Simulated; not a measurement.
# Li2CdCl4 (Imma):V_Li (site 1), thermodynamic levels from a 28-atom cell

Charge states of V_Li (site 1) in Li2CdCl4 (Imma), set against the band edges. Model: a cell of 28 host atoms with 1 Li taken out.

Calculated with an electronic-structure code; place-levels on PBEsol runs: charge-transition levels and formation energies with image-charge correction and potential alignment at the atomic sites; PAW set soft_1.

### Step 1. Starting point

The cell holds 27 atoms: 7 Li, 4 Cd and 16 Cl. Its edges and angles: a = 7.381 Å, b = 7.622 Å, c = 10.470 Å, α = 90.0°, β = 90.0°, γ = 90.0°. It derives from Li2CdCl4 (space group Imma). Nearest the centre at fractional (0.500, 0.250, 0.642): Cl13 at 2.37 Å, Cl17 at 2.37 Å, Cl15 at 2.41 Å, Cl18 at 2.41 Å, Cl20 at 4.20 Å, Cl25 at 4.20 Å, Cd11 at 4.20 Å, Cd9 at 4.20 Å.

Known beforehand: the electronic dielectric constant, (3.06, 3.23, 3.17), and the static one, (7.84, 7.61, 7.09), computed on the host (DFPT, PBEsol).

The cell's shortest repeat is 7.4 Å.

### Step 2. What was run first

Levels follow from differences of total energies between charge states, each relaxed by itself.

The atoms start from small random displacements, which break the site symmetry. Forces are taken at one point at (¼, ¼, ¼). The cell holds 1 electron more than the neutral one, with a uniform background that keeps it neutral on the whole.

The sampling was tested on the host first: at the k-points planned (1x1x1 shifted 0.25 0.25 0.25) its energy lies -0.001 eV an atom from the dense-mesh value, under the bound of 0.02 eV set for this test; that bounds the host's error, not the defect's.

One state's input; the others differ in charge, spin, start and seed, and in occupations where the table says so.

qm1.relax/input.yaml

```yaml
crystal:
  lattice:
    - [7.38107252, 0.0, 0.0]
    - [0.0, 7.62159507, 0.0]
    - [0.0, 0.0, 10.4702503]
  atoms:
    - { symbol: Li, position: [0.0, 0.75, 0.14211339] }
    - { symbol: Li, position: [0.25, 0.75, 0.75] }
    - { symbol: Li, position: [0.75, 0.25, 0.25] }
    - { symbol: Li, position: [0.25, 0.25, 0.25] }
    - { symbol: Li, position: [0.75, 0.75, 0.75] }
    - { symbol: Li, position: [0.0, 0.25, 0.85788661] }
    - { symbol: Li, position: [0.5, 0.75, 0.35788661] }
    - { symbol: Cd, position: [0.0, 0.0, 0.5] }
    - { symbol: Cd, position: [0.5, 0.5, 0.0] }
    - { symbol: Cd, position: [0.0, 0.5, 0.5] }
    - { symbol: Cd, position: [0.5, 0.0, 0.0] }
    - { symbol: Cl, position: [0.0, 0.01881219, 0.25516797] }
    - { symbol: Cl, position: [0.5, 0.51881219, 0.75516797] }
    - { symbol: Cl, position: [0.253108, 0.75, 0.99621889] }
    - { symbol: Cl, position: [0.753108, 0.25, 0.49621889] }
    - { symbol: Cl, position: [0.0, 0.48118781, 0.25516797] }
    - { symbol: Cl, position: [0.5, 0.98118781, 0.75516797] }
    - { symbol: Cl, position: [0.246892, 0.25, 0.49621889] }
    - { symbol: Cl, position: [0.746892, 0.75, 0.99621889] }
    - { symbol: Cl, position: [0.253108, 0.25, 0.00378111] }
    - { symbol: Cl, position: [0.753108, 0.75, 0.50378111] }
    - { symbol: Cl, position: [0.0, 0.51881219, 0.74483203] }
    - { symbol: Cl, position: [0.5, 0.01881219, 0.24483203] }
    - { symbol: Cl, position: [0.246892, 0.75, 0.50378111] }
    - { symbol: Cl, position: [0.746892, 0.25, 0.00378111] }
    - { symbol: Cl, position: [0.0, 0.98118781, 0.74483203] }
    - { symbol: Cl, position: [0.5, 0.48118781, 0.24483203] }
  host:
    repeats: [1, 1, 1]
    atoms:
      - { symbol: Li, position: [0.0, 0.75, 0.14211339] }
      - { symbol: Li, position: [0.5, 0.25, 0.64211339] }
      # ... 26 more atoms of the perfect host
total_charge: -1
basis:
  ecutwfc: 420
  xc_grid: 2
hamiltonian:
  xc: pbesol
  pseudopotentials: { kind: paw, paw: { folder: soft_1 }, xc_functional: pbe }
kpoints:
  mp_grid: { grid: [1, 1, 1], shift: [0.25, 0.25, 0.25] }
scf:
  occupations: { method: fixed }
  max_iter: 100
output:
  forces: true
  charged_corrections:
    epsilon: [3.06, 3.23, 3.17]
    static_epsilon: [7.84, 7.61, 7.09]
    defect_position: [0.5, 0.25, 0.642113]
relax:
  f_tol: 0.02
  max_steps: 80
  random_displacement: { seed: 7583 }
checkpoint:
  write: "../qm1.relax.run"
  compress: false
  write_wavefunctions: true
  write_every: 100000
```

Run with:

```sh
$ dft run input.yaml --threads 4 --pin off --max-ram 15073MiB --backend cpu --events-out ev --progress --plain --runs-dir out
```

The run of this state that the levels use, under PBEsol:

qm1.point/input.yaml

```yaml
crystal:
  checkpoint: "../qm1.relax.run"
  host: checkpoint
total_charge: -1
basis:
  ecutwfc: 420
  xc_grid: 2
hamiltonian:
  xc: pbesol
  pseudopotentials: { kind: paw, paw: { folder: soft_1 }, xc_functional: pbe }
kpoints:
  mp_grid: { grid: [1, 1, 1], shift: [0.25, 0.25, 0.25] }
scf:
  occupations: { method: fermi_dirac, width: 0.01 }
  max_iter: 100
output:
  forces: true
  eigenvalues: true
  charged_corrections:
    epsilon: [3.06, 3.23, 3.17]
    static_epsilon: [7.84, 7.61, 7.09]
    defect_position: [0.5, 0.25, 0.642113]
  eigenstates: { localisation: true }
  populations: true
  band_densities: [{ bands: [v1, v1] }, { bands: [c1, c1] }]
  write_density: true
  write_potential: true
  volumetric_format: npy
  elf: true
checkpoint:
  read: "../qm1.relax.run"
  write: "../qm1.point.run"
  compress: false
  write_wavefunctions: false
  write_every: 100000
```

Relaxations under PBEsol at one point at (¼, ¼, ¼); times on 4 threads of Arm Neoverse V2, shared host:

```
charge  moment (μB)  occupations        outcome  steps  largest displacement against the far atoms (Å)  time
    −1            0        fixed      converged      5                                            0.11  11 s
     0            1        fixed      converged     14                                            0.43  88 s
    +1            0        fixed  not converged      -                                               -  13 s
    +1            0  fermi-dirac      converged      8                                            0.09  35 s
    +1            2        fixed      converged     13                                            0.46  91 s
```

Single points under PBEsol at one point at (¼, ¼, ¼); times on 4 threads of Arm Neoverse V2, shared host:

```
charge  moment (μB)  occupations    outcome   time
    −1            0  fermi-dirac  converged  3.2 s
     0            1  fermi-dirac  converged  7.9 s
    +1            0  fermi-dirac  converged  3.5 s
    +1            2  fermi-dirac  converged   11 s
```

Distances (Å) from the ideal centre to the nearest atoms after relaxation with PBEsol:

```
charge  moment (μB)       1.       2.       3.       4.       5.       6.
    −1            0  Cl 2.41  Cl 2.41  Cl 2.44  Cl 2.45  Cd 4.17  Cd 4.17
     0            1  Cl 2.41  Cl 2.43  Cl 2.72  Cl 2.73  Cl 4.03  Cl 4.03
    +1            0  Cl 2.40  Cl 2.43  Cl 2.44  Cl 2.45  Cd 4.17  Cd 4.18
    +1            2  Cl 2.43  Cl 2.43  Cl 2.75  Cl 2.75  Cl 4.08  Cl 4.09
```

### Step 3. place-levels, PBEsol, one point at (¼, ¼, ¼)

A charged cell interacts with its images and the background, and its potential has another zero than the host's. place-levels removes the first by a point-charge model, screened by the static dielectric constant since the ions have relaxed around the charge, and the second by comparing potentials at atoms far from the defect.

The host is a run of the defect-free crystal in the same cutoffs, grids and k-points, so that basis and sampling errors cancel in part in the differences. Its band edges come from a run of the primitive cell that searches the zone for them. Chemical potentials are energies per atom of Li (bcc), run with the same functional and cutoff.

levels.point.yaml

```yaml
host:
  run: host.point.run
  levels_from: { run: edges.point.run }
states: [qm1.point.run, q0_M1.point.run, qp1.point.run, qp1_M2.point.run]
geometry_from:
  qm1.point.run: qm1.relax.run
  q0_M1.point.run: q0_M1.relax.run
  qp1.point.run: qp1.relax_smeared.run
  qp1_M2.point.run: qp1_M2.relax.run
  host.point.run: host.relax.run
chemical_potentials:
  Li:
    energy: -202.997011
    dataset: <sha256 of the dataset>
epsilon: [3.06, 3.23, 3.17]
static_epsilon: [7.84, 7.61, 7.09]
vertical:
  - { from: qm1.point.run, to: qm1.point_neutral.run }
  - { from: qp1.point.run, to: qp1.point_neutral.run }
  - { from: qp1_M2.point.run, to: qp1_M2.point_neutral.run }
```

Run with:

```sh
$ dft place-levels levels.point.yaml -- --threads 4 --pin off --max-ram 15073MiB
```

Numbers of over 12 decimals in the logs are rounded to 6 here.

The program printed:

```text
[... repeated set-up lines and file paths are left out, and long positions are rounded to six places ...]
(+1/0) 0.000 eV above the valence edge (-0.272 eV without the band-filling correction), 3.664 eV under the conduction edge
(0/-1) 0.226 eV above the valence edge, 3.438 eV under the conduction edge
formation energy of charge +1: +4.724 eV with the Fermi level at the valence edge
formation energy of charge 0: +4.724 eV with the Fermi level at the valence edge
formation energy of charge -1: +4.950 eV with the Fermi level at the valence edge
vertical -1 to 0: no energy, since no alignment is typed
  the change from vertical[0].from (qm1.point.run) to vertical[0].to (qm1.point_neutral.run): by its potential at epsilon [3.06, 3.23, 3.17] it stands at 0.508 0.310 0.748, with an rms radius of about 5.6 Å (2.5 3.3 3.9 Å across the planes of the cell's [...]
vertical +1 to 0: no energy, since no alignment is typed
  the change from vertical[1].from (qp1.point.run) to vertical[1].to (qp1.point_neutral.run): by its potential at epsilon [3.06, 3.23, 3.17] it stands at 0.601 0.168 0.617, with an rms radius of about 6.5 Å (3.5 3.1 4.4 Å across the planes of the cell's [...]
vertical +1 to 0: no energy, since no alignment is typed
  the change from vertical[2].from (qp1_M2.point.run) to vertical[2].to (qp1_M2.point_neutral.run): by its potential at epsilon [3.06, 3.23, 3.17] it stands at 0.993 0.224 0.475, with an rms radius of about 4.1 Å (2.2 2.4 2.4 Å across the planes of the cell's [...]
  edges by pbesol of host.levels_from (edges.point.run), its mesh sampled to repeats of 36.91 Å (the valence edge +0.133 eV and the conduction edge -0.791 eV from those of the host's own run), gap 3.664 eV; the host is sampled to repeats of 10.61 Å
  the defect's cells are sampled to repeats of 10.61 Å, like sampling
  charge +1: -51170.3308 eV with its correction of -0.017 eV, at epsilon [7.84, 7.61, 7.09], aligned at sites: -0.3246 eV, mean over 23 atomic sites at or beyond 3.69 Å from the defect at [0.5000, 0.2500, 0.6421], with +0.001435 for the charge's moments and [...]
  states[3] (qp1_M2.point.run): levels filled in part (TS 0.005 eV): its energy is of no whole electron's
  charge 0: +0.000 eV for its dipole among its images, -0.002 omitted
  charge -1: -51165.1814 eV with its correction of +0.403 eV, at epsilon [7.84, 7.61, 7.09], aligned at sites: -0.0957 eV, mean over 23 atomic sites at or beyond 3.69 Å from the defect at [0.5000, 0.2500, 0.6421], with +0.045801 for the charge's moments and [...]
  charge +1: states[2] (qp1.point.run) stands 0.068 eV higher, with a moment of 0.00 μB against 2.00
  states[2] (qp1.point.run): levels filled in part (TS 0.028 eV): its energy is of no whole electron's
  of states[3] (qp1_M2.point.run): it parts from the run at its places by a charge that spreads by about 2.4 Å along one vector (1.3 Å or more is wide), by its potential at epsilon [3.06, 3.23, 3.17], taken for that of held ions (one typed too small widens [...]
  of states[1] (q0_M1.point.run): its alignment with the host at atomic sites is doubtful: the mean over the far sites moves by -0.1059 eV from their farther parts to their nearer, more than 0.05 eV. [...]
  of states[0] (qm1.point.run): it parts from the run at its places by a charge that spreads by about 3.3 Å along one vector (1.3 Å or more is wide), by its potential at epsilon [3.06, 3.23, 3.17], taken for that of held ions (one typed too small widens it), [...]
  of states[2] (qp1.point.run): it parts from the run at its places by a charge that spreads by about 3.5 Å along one vector (1.3 Å or more is wide), by its potential at epsilon [3.06, 3.23, 3.17], taken for that of held ions (one typed too small widens it), [...]
  of vertical[0].from (qm1.point.run): its displacements don't fall off away from the defect: farther atoms stand 0.063 Å off the host's places. [...]
  vertical[0].to (qm1.point_neutral.run): levels filled in part (TS 0.012 eV): its energy is of no whole electron's
  of vertical[0].to (qm1.point_neutral.run): its displacements don't fall off away from the defect: farther atoms stand 0.063 Å off the host's places. [...]
  vertical[1].from (qp1.point.run): levels filled in part (TS 0.028 eV): its energy is of no whole electron's
  of vertical[1].from (qp1.point.run): its displacements don't fall off away from the defect: farther atoms stand 0.054 Å off the host's places. [...]
  vertical[1].to (qp1.point_neutral.run): levels filled in part (TS 0.009 eV): its energy is of no whole electron's
  of vertical[1].to (qp1.point_neutral.run): its displacements don't fall off away from the defect: farther atoms stand 0.054 Å off the host's places. [...]
  vertical[2].from (qp1_M2.point.run): levels filled in part (TS 0.005 eV): its energy is of no whole electron's
  of vertical[2].from (qp1_M2.point.run): its displacements don't fall off away from the defect: farther atoms stand 0.083 Å off the host's places. [...]
  of vertical[2].to (qp1_M2.point_neutral.run): its displacements don't fall off away from the defect: farther atoms stand 0.083 Å off the host's places. [...]
```

Elapsed: 0.3 s, on 4 threads of Arm Neoverse V2, shared host.

Under PBEsol the gap is 3.66 eV, (+1/0) 0.00 (with band filling), (0/−1) 0.23 eV.

Levels between the charges placed, in eV above the valence top:

```
        gap (eV)  (+1/0)  (0/−1)
PBEsol      3.66    0.00    0.23
```

Corrections by state:

```
charge  moment (μB)  image terms and alignment (eV)  band filling (eV)                               ε used  over the lowest of its charge, as the program ranks them, band filling apart (eV)
    +1          2.0                          -0.017             -0.272  principal values (7.09, 7.61, 7.84)                                                                              0.000
     0          1.0                           0.000                  -                                    -                                                                              0.000
    −1          0.0                           0.403                  -  principal values (7.09, 7.61, 7.84)                                                                              0.000
    +1          0.0                          -0.136                  -  principal values (7.09, 7.61, 7.84)                                                                              0.068
```

The charged structures listed were also run neutral, and place-levels reads from each pair, by the potential or the spins, how wide the charge is by which they differ; that can be the carrier of either run.

```
charge  rms radius (Å)  spread where it is widest against the cell (Å)  wide from (Å)  reading
    +1             4.1                                            2.42           1.32     wide
    −1             5.6                                            3.27           1.32     wide
```

The neutral runs of these pairs need not share the spin of the lowest neutral state, and very wide values only mean spread over the cell.

From the program's caveats on the states, each cut to its opening words:

- charge +1 (2 μB): it parts from the run at its places by a charge that spreads by about 2.4 Å along one vector (1.3 Å or more is wide), by its potential at epsilon [3.06, 3.23, [...]
- charge +1 (2 μB): a band-filling correction moves a carrier to the host's band edge, which changes its energy by -0.272 eV
- charge +1 (2 μB): its displacements don't fall off away from the defect: farther atoms stand 0.083 Å off the host's places
- charge 0 (1 μB): its alignment with the host at atomic sites is doubtful: the mean over the far sites moves by -0.1059 eV from their farther parts to their nearer, more than [...]
- charge 0 (1 μB): its displacements don't fall off away from the defect: farther atoms stand 0.095 Å off the host's places
- charge 0 (1 μB): flagged: stability check not made
- charge −1: it parts from the run at its places by a charge that spreads by about 3.3 Å along one vector (1.3 Å or more is wide), by its potential at epsilon [3.06, 3.23, [...]
- charge −1: its alignment with the host at atomic sites is doubtful: the mean over the far sites moves by -0.0543 eV from their farther parts to their nearer, more than [...]
- charge −1: its displacements don't fall off away from the defect: farther atoms stand 0.063 Å off the host's places
- charge +1: it parts from the run at its places by a charge that spreads by about 3.5 Å along one vector (1.3 Å or more is wide), by its potential at epsilon [3.06, 3.23, [...]
- charge +1: its alignment with the host at atomic sites is doubtful: the mean over the far sites moves by +0.1655 eV from their farther parts to their nearer, more than [...]
- charge +1: its displacements don't fall off away from the defect: farther atoms stand 0.054 Å off the host's places

Chemical potentials of the elements' reference phases, run alike. Formation energies (elemental references), with the Fermi level at the valence top and at the conduction bottom (gap 3.66 eV):

```
charge  at valence top (eV)  at conduction bottom (eV)  correction included (eV)
    +1                 4.72                       8.39                     -0.29
     0                 4.72                       4.72                      0.00
    −1                 4.95                       1.29                      0.40
```

```tsv
Fermi level (eV)	lowest formation energy (eV)
0.00	4.72
0.33	4.62
0.67	4.28
1.00	3.95
1.33	3.62
1.66	3.29
2.00	2.95
2.33	2.62
2.67	2.28
3.00	1.95
3.33	1.62
3.66	1.29
```

### Step 4. place-levels, PBEsol, cutoff 300

qm1.s0/input.yaml

```yaml
crystal:
  checkpoint: "../qm1.relax.run"
  host: checkpoint
total_charge: -1
basis:
  ecutwfc: 300
  xc_grid: 2
hamiltonian:
  xc: pbesol
  pseudopotentials: { kind: paw, paw: { folder: soft_1 }, xc_functional: pbe }
kpoints:
  mp_grid: { grid: [1, 1, 1], shift: [0.25, 0.25, 0.25] }
scf:
  occupations: { method: fermi_dirac, width: 0.01 }
  max_iter: 100
output:
  forces: true
  eigenvalues: true
  charged_corrections:
    epsilon: [3.06, 3.23, 3.17]
    static_epsilon: [7.84, 7.61, 7.09]
    defect_position: [0.5, 0.25, 0.642113]
checkpoint:
  write: "../qm1.s0.run"
  compress: false
  write_wavefunctions: false
  write_every: 100000
```

Wall time 3 s (4 threads); peak memory 0.57 GiB.

levels.s0.yaml

```yaml
host:
  run: host.s0.run
  levels_from: { run: edges.s0.run }
states: [qm1.s0.run, q0_M1.s0.run, qp1.s0.run, qp1_M2.s0.run]
geometry_from:
  qm1.s0.run: qm1.relax.run
  q0_M1.s0.run: q0_M1.relax.run
  qp1.s0.run: qp1.relax_smeared.run
  qp1_M2.s0.run: qp1_M2.relax.run
  host.s0.run: host.relax.run
```

Run with:

```sh
$ dft place-levels levels.s0.yaml -- --threads 4 --pin off --max-ram 15073MiB
```

The program printed:

```text
[...]
(0/-1) 0.229 eV above the valence edge, 3.442 eV under the conduction edge
  edges by pbesol of host.levels_from (edges.s0.run), its mesh sampled to repeats of 36.91 Å (the valence edge +0.132 eV and the conduction edge -0.791 eV from those of the host's own run), gap 3.671 eV; the host is sampled to repeats of 10.61 Å
[... the lines on each state left out ...]
```

The job ended after 0.18 s (4 threads).

Under PBEsol the gap is 3.67 eV, (+1/0) 0.00 (with band filling), (0/−1) 0.23 eV; the stage before (PBEsol) gave a gap of 3.66 eV and levels within 0.00 eV of these.

### Step 5. Levels against the band edges, PBEsol, cutoff 380

qm1.s1/input.yaml, as its differences from qm1.s0/input.yaml of step 4:

```diff
@@ -5,3 +5,3 @@
 basis:
-  ecutwfc: 300
+  ecutwfc: 380
   xc_grid: 2
@@ -23,3 +23,3 @@
 checkpoint:
-  write: "../qm1.s0.run"
+  write: "../qm1.s1.run"
   compress: false
```

Run time: 3.8 s. Hardware: 4 threads; peak memory 0.7 GiB.

levels.s1.yaml

```yaml
host:
  run: host.s1.run
  levels_from: { run: edges.s1.run }
states: [qm1.s1.run, q0_M1.s1.run, qp1.s1.run, qp1_M2.s1.run]
geometry_from:
  qm1.s1.run: qm1.relax.run
  q0_M1.s1.run: q0_M1.relax.run
  qp1.s1.run: qp1.relax_smeared.run
  qp1_M2.s1.run: qp1_M2.relax.run
  host.s1.run: host.relax.run
```

Run with:

```sh
$ dft place-levels levels.s1.yaml -- --threads 4 --pin off --max-ram 15073MiB
```

The program printed:

```text
[...]
(0/-1) 0.226 eV above the valence edge, 3.438 eV under the conduction edge
[...]
[... the lines on each state left out ...]
```

Elapsed: 0.18 s, on 4 threads.

Under PBEsol the gap is 3.66 eV, (+1/0) 0.00 (with band filling), (0/−1) 0.23 eV; the stage before (PBEsol) gave a gap of 3.67 eV and levels within 0.00 eV of these.

[end of part 1 of 2]

[Logs are printed without paths, hosts, clocks, repeated set-up lines and the standing remarks that a program may print on its own settings, such as how far it seeks lower states.]

[Hosts, paths, dates, database ids (printed as entryN), source tags and the programs' standing remarks are cut or masked in the printed files.]

[Where a table of states has a column of steps, it counts the stored structures, which are thinned; the runs took as many ionic steps or more.]

[A defect's name tells the site on which it was built; relaxed atoms can leave that site.]

[For some hosts the program warned that the k-mesh of the response run may be too coarse for force constants and the static dielectric constant; such warnings are not shown here.]
